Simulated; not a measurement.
# Bands by layer and vacuum level of bilayer CuF2, part 2 of 2

How far below the vacuum do the levels of bilayer CuF2 lie, and where along the normal do they sit?

DFT, PBEsol+U, plane-wave PAW, default files, scalar-relativistic.

So far, gap on the k-mesh (eV): step 3 (relaxation) 0.753.

## 4. Layer-resolved bands, DOS and potential (continued)

From the valence-band maximum. Planar mean, electrostatic potential against z:

| z (Å) | planar mean, electrostatic potential (eV) |
| --- | --- |
| 0.0 | 6.79 |
| 0.5 | 6.79 |
| 1.0 | 6.79 |
| 1.5 | 6.79 |
| 2.0 | 6.79 |
| 2.5 | 6.79 |
| 3.0 | 6.79 |
| 3.5 | 6.79 |
| 4.0 | 6.79 |
| 4.5 | 6.79 |
| 5.0 | 6.78 |
| 5.5 | 6.76 |
| 6.0 | 6.65 |
| 6.5 | 5.97 |
| 7.0 | 0.388 |
| 7.5 | -10.5 |
| 8.0 | -4.75 |
| 8.5 | 5.17 |
| 9.0 | 6.54 |
| 9.5 | 6.61 |
| 10.0 | 5.72 |
| 10.5 | -1.78 |
| 11.0 | -10.9 |
| 11.5 | -2.73 |
| 12.0 | 5.55 |
| 12.5 | 6.59 |
| 13.0 | 6.75 |
| 13.5 | 6.78 |
| 14.0 | 6.79 |
| 14.5 | 6.79 |
| 15.0 | 6.79 |
| 15.5 | 6.79 |
| 16.0 | 6.79 |
| 16.5 | 6.79 |
| 17.0 | 6.79 |
| 17.5 | 6.79 |
| 18.0 | 6.79 |

The intensity has structure finer than the step of the table below, so its rows give means over 1 eV, whole bins alone (the curve runs from -23.7 to 1.40 eV). Peaks (eV: height): Cu L-alpha -5.3: 99.9; F K -1.7: 99.9; F K, E along x -4.2: 40.4, -1.7: 80.9; F K, E along y -4.2: 40.4, -1.7: 80.9; F K, E along z -1.7: 138.

Shapes are the site's partial DOS without matrix elements, which overweights lines from ligand s bands. Table of intensity by emission energy less the core level's binding energy, zero at the valence-band maximum; means over each step; values in % of the unpolarised maximum:

| emission energy less the core level's binding energy (eV) | Cu L-alpha | F K | F K, E along x | F K, E along y | F K, E along z |
| --- | --- | --- | --- | --- | --- |
| -23 | 0.220 | 0.0224 | 0.0236 | 0.0236 | 0.0201 |
| -22 | 0.999 | 0.0492 | 0.0625 | 0.0625 | 0.0226 |
| -21 | 1.52 | 0.0858 | 0.116 | 0.116 | 0.0257 |
| -20 | 0.419 | 0.0359 | 0.0400 | 0.0400 | 0.0277 |
| -19 | 0.205 | 0.0338 | 0.0352 | 0.0352 | 0.0311 |
| -18 | 0.195 | 0.0381 | 0.0396 | 0.0396 | 0.0352 |
| -17 | 0.215 | 0.0439 | 0.0457 | 0.0457 | 0.0403 |
| -16 | 0.249 | 0.0514 | 0.0538 | 0.0538 | 0.0466 |
| -15 | 0.300 | 0.0610 | 0.0643 | 0.0643 | 0.0544 |
| -14 | 0.374 | 0.0740 | 0.0787 | 0.0787 | 0.0646 |
| -13 | 0.483 | 0.0920 | 0.0991 | 0.0991 | 0.0779 |
| -12 | 0.656 | 0.119 | 0.130 | 0.130 | 0.0960 |
| -11 | 0.960 | 0.162 | 0.182 | 0.182 | 0.122 |
| -10 | 1.66 | 0.251 | 0.297 | 0.297 | 0.160 |
| -9 | 5.11 | 1.00 | 1.39 | 1.39 | 0.223 |
| -8 | 13.7 | 3.93 | 5.72 | 5.72 | 0.346 |
| -7 | 23.9 | 7.76 | 11.2 | 11.2 | 0.808 |
| -6 | 71.2 | 16.7 | 21.1 | 21.1 | 7.97 |
| -5 | 87.9 | 20.4 | 23.0 | 23.0 | 15.3 |
| -4 | 43.5 | 24.8 | 34.0 | 34.0 | 6.57 |
| -3 | 20.5 | 28.3 | 21.4 | 21.4 | 42.2 |
| -2 | 15.8 | 84.7 | 67.2 | 67.2 | 120 |
| -1 | 9.39 | 49.4 | 46.5 | 46.5 | 55.3 |
| 0 | 2.77 | 5.32 | 6.17 | 6.17 | 3.61 |

Window up to 8.8 eV. Shell moments, by row:

| element | shell | occupied states an atom | centre of occupied part (eV) | rms width of occupied part (eV) | centre up to the window's top (eV) | rms width up to the window's top (eV) |
| --- | --- | --- | --- | --- | --- | --- |
| Cu | 4s | 0.4173 | -10.49 | 8.355 | 2.21 | 8.342 |
| Cu | 4p* | 0.1533 | -3.577 | 2.392 | 6.772 | 2.796 |
| Cu | 3d | 9.166 | -5.173 | 2.16 | -4.606 | 2.857 |
| F | 2s | 1.913 | -20.94 | 2.368 | -19.99 | 5.41 |
| F | 2p | 5.714 | -2.866 | 1.788 | -2.612 | 2.26 |

Shapes are the site's partial DOS without matrix elements, which overweights lines from ligand s bands. Emission peaks, by row:

| line | energy (eV) | height (%) |
| --- | --- | --- |
| Cu L-alpha | -5.326 | 100 |
| Cu L-alpha | -1.826 | 16.56 |
| F K | -4.276 | 28.76 |
| F K | -1.726 | 100 |
| F K, E along x | -5.976 | 22.63 |
| F K, E along x | -4.226 | 40.49 |
| F K, E along x | -1.676 | 80.9 |
| F K, E along y | -5.976 | 22.63 |
| F K, E along y | -4.226 | 40.49 |
| F K, E along y | -1.676 | 80.9 |
| F K, E along z | -5.226 | 18.5 |
| F K, E along z | -1.726 | 138.4 |

Recipe: projected DOS times atomic cross section and asymmetry factor (unpolarised light, 54.7° from the beam), occupied states only, Fermi edge at 20 K, a Lorentzian width of 0.1 eV growing by 0 eV per eV of binding energy, and a resolution of 0.3 eV. Each atom is damped by exp[−depth/(λ cos θ)], θ = 30° from the normal, λ from the universal curve. Curves are cut 10 eV under the photon energy, above any shell that the free atom's threshold puts out of reach, or at the lower edge of the window: 11.2 eV at 21.2 eV, 23.7 eV at 100 eV, 23.7 eV at 1486.7 eV, 23.7 eV at 2150 eV and 23.7 eV at 8047.8 eV. A star in tables and legends marks shells that hold the states left over by the projection (0.6 % of the filled ones), a stand-in for orbitals that the files don't project on. Matrix elements of the solid and inelastic losses aren't modelled, nor non-dipole terms, which matter above 3 keV.

How the area divides among the shells (%):

| shell | 21.2 eV | 100 eV | 1486.7 eV | 2150 eV | 8047.8 eV |
| --- | --- | --- | --- | --- | --- |
| Cu 4s | 0.0 | 0.1 | 0.8 | 1.3 | 5.1 |
| Cu 3d | 23.8 | 53.1 | 51.2 | 43.4 | 15.4 |
| F 2s | 0.0 | 8.5 | 37.9 | 46.5 | 75.4 |
| F 2p | 76.2 | 38.4 | 10.0 | 8.7 | 3.9 |

Regions along c: top from 10.2 to 15.1 Å, middle from 8.4 to 10.2 Å. The middle region lies between layers and holds no atom.

States with weight above 0.08 nearest the zero at M of the zone, within the window kept, -7.6 to 1.8 eV (levels that the program groups as degenerate share a row):

| E (eV) | weight, total | weight, top | weight, middle | spin |
| --- | --- | --- | --- | --- |
| -1.57 | 2.00 | 0.13 | 0.09 | down |
| -1.57 | 2.00 | 1.78 | 0.09 | up |
| -1.33 | 2.00 | 0.13 | 0.07 | up |
| -1.33 | 2.00 | 1.79 | 0.07 | down |
| -0.98 | 1.00 | 0.00 | 0.01 | down |
| -0.98 | 1.00 | 0.99 | 0.01 | up |
| -0.88 | 1.00 | 0.00 | 0.01 | up |
| -0.88 | 1.00 | 0.99 | 0.01 | down |
| 0.00 | 1.00 | 0.00 | 0.00 | down |
| 0.00 | 1.00 | 1.00 | 0.00 | up |

States with weight above 0.08 nearest the zero at Γ of the zone, within the window kept, -7.6 to 1.8 eV (levels that the program groups as degenerate share a row):

| E (eV) | weight, total | weight, top | weight, middle | spin |
| --- | --- | --- | --- | --- |
| -1.99 | 1.00 | 0.24 | 0.06 | down |
| -1.99 | 1.00 | 0.70 | 0.06 | up |
| -1.80 | 1.00 | 0.24 | 0.04 | up |
| -1.80 | 1.00 | 0.71 | 0.04 | down |
| -1.72 | 2.00 | 0.01 | 0.02 | down |
| -1.72 | 2.00 | 1.97 | 0.02 | up |
| -1.58 | 2.00 | 0.01 | 0.02 | up |
| -1.58 | 2.00 | 1.97 | 0.02 | down |
| 0.75 | 1.00 | 0.00 | 0.00 | up |
| 0.75 | 1.00 | 1.00 | 0.00 | down |

The largest force component on a free atom is 0.023 eV/Å, so the atoms are at rest for these settings too.

## 5. Other settings: crystal.symmetry = {"detect": false} and accuracy = "high"

This step: DFT, PBEsol+U, plane-wave PAW, default files, scalar-relativistic; changed: crystal.symmetry = {"detect": false}, accuracy = "high".

Some settings are changed to see whether the read-outs move.

The input, input.yaml:

```yaml
crystal:
  lattice:
    - [3.747011, 0.0, 0.0]
    - [0.0, 3.747011, 0.0]
    - [0.0, 0.0, 18.607305]
  atoms:
    - { symbol: Cu, position: [0.0, 0.0, 0.591799737], spin: 0.6 }
    - { symbol: F, position: [0.0, 0.5, 0.5921986972] }
    - { symbol: F, position: [0.5, 0.0, 0.5921986972] }
    - { symbol: Cu, position: [0.0, 0.0, 0.4081998417], spin: -0.6 }
    - { symbol: F, position: [0.0, 0.5, 0.4078015134] }
    - { symbol: F, position: [0.5, 0.0, 0.4078015134] }
  symmetry: { detect: false }
magnetization:
  spin_polarized: true
kpoints:
  mp_grid: { grid: [10, 10, 1] }
scf:
  occupations: { method: fermi_dirac, width: 0.05 }
  n_extra_bands: 8
hamiltonian:
  xc: pbesol
  pseudopotentials: { kind: paw }
  hubbard: [{ species: Cu, l: d, u_eff: 6 }]
output:
  forces: true
  write_potential: true
  volumetric_format: []
  dos:
    projected: true
    de: 0.05
    e_range: [-30, 12]
    method: { smearing: { sigma: 0.15, scheme: gaussian } }
accuracy: high
```

On the command line:

```
> dft run input.yaml --threads 4 --pin off --max-ram 8192MiB --backend cpu --events-out ev --progress --plain --runs-dir out
```

The job ended after 42 s (4 threads of Arm Neoverse V2, shared host; peak memory 1.2 GiB; 2.7 min of CPU time).

Numbers from this step:

```yaml
absolute_magnetization: 2.046 μB
symmetry_operations: 1
gap_on_the_k_mesh: 0.7532 eV
ionisation_potential_upper_face: 6.789 eV
ionisation_potential_lower_face: 6.789 eV
```

The two runs compared:

| quantity | this run | base run | difference |
| --- | --- | --- | --- |
| ionisation potential, upper face (eV) | 6.7893 | 6.7895 | -2.0e-4 |
| gap on the k-mesh (eV) | 0.75324 | 0.75339 | -1.4e-4 |

The ionisation potential, upper vacuum level less the lowest empty level (Kohn–Sham affinity) and gap on the k-mesh move by 0.00 eV at most against the base run, and the converged energy is the same to the last digits.

## 6. Summary of results

* ionisation potential: 6.79 eV
* electron affinity (Kohn–Sham): 6.04 eV
* Cu 3d centre of the filled part above −10 eV, from the plotted curve, layer 1: -5.01 eV

What this shows: The valence top of bilayer CuF2 lies 6.79 eV below the vacuum and the lowest empty level 6.04 eV. At 21.2 eV the valence spectrum has its highest listed peaks within 10.8 eV at 1.6 eV (F 2p), 4.2 eV (F 2p) and 5.3 eV (Cu 3d). At 1486.7 eV the valence spectrum has its highest listed peaks within 13 eV at 1.6 eV (F 2p), 3.5 eV (Cu 3d), 4.1 eV (Cu 3d) and 5.3 eV (Cu 3d), and the deeper F 2s line at 21.3 eV is higher still. The shell named is the one with most of the intensity, cross sections included, not always the one with most states there. In the main run, from 1486.7 eV towards hard X-rays the F 2s share grows by 38 points, as its cross section falls more slowly with photon energy than those of the shells it gains on. The state is magnetic, reached from one typed start; no other magnetic start was tried. The structure comes from a computed Materials Project entry, not from a measurement. The in-plane lattice is the parent's, not this functional's own, and band edges are sensitive to such strain. The affinity uses the Kohn–Sham gap, which is too small, so the true affinity is lower and the true ionisation potential usually higher.

[Logs are printed without paths, hosts, clocks, repeated set-up lines and the standing remarks that a program may print on its own settings, such as how far it seeks lower states.]

[Hosts, paths, dates, database ids (printed as entryN), source tags and the programs' standing remarks are cut or masked in the printed files.]

[Maps of the electrostatic potential energy from the program leave out the sawtooth potential of an applied field or a dipole correction, so their vacuum need not be flat; work functions include it.]
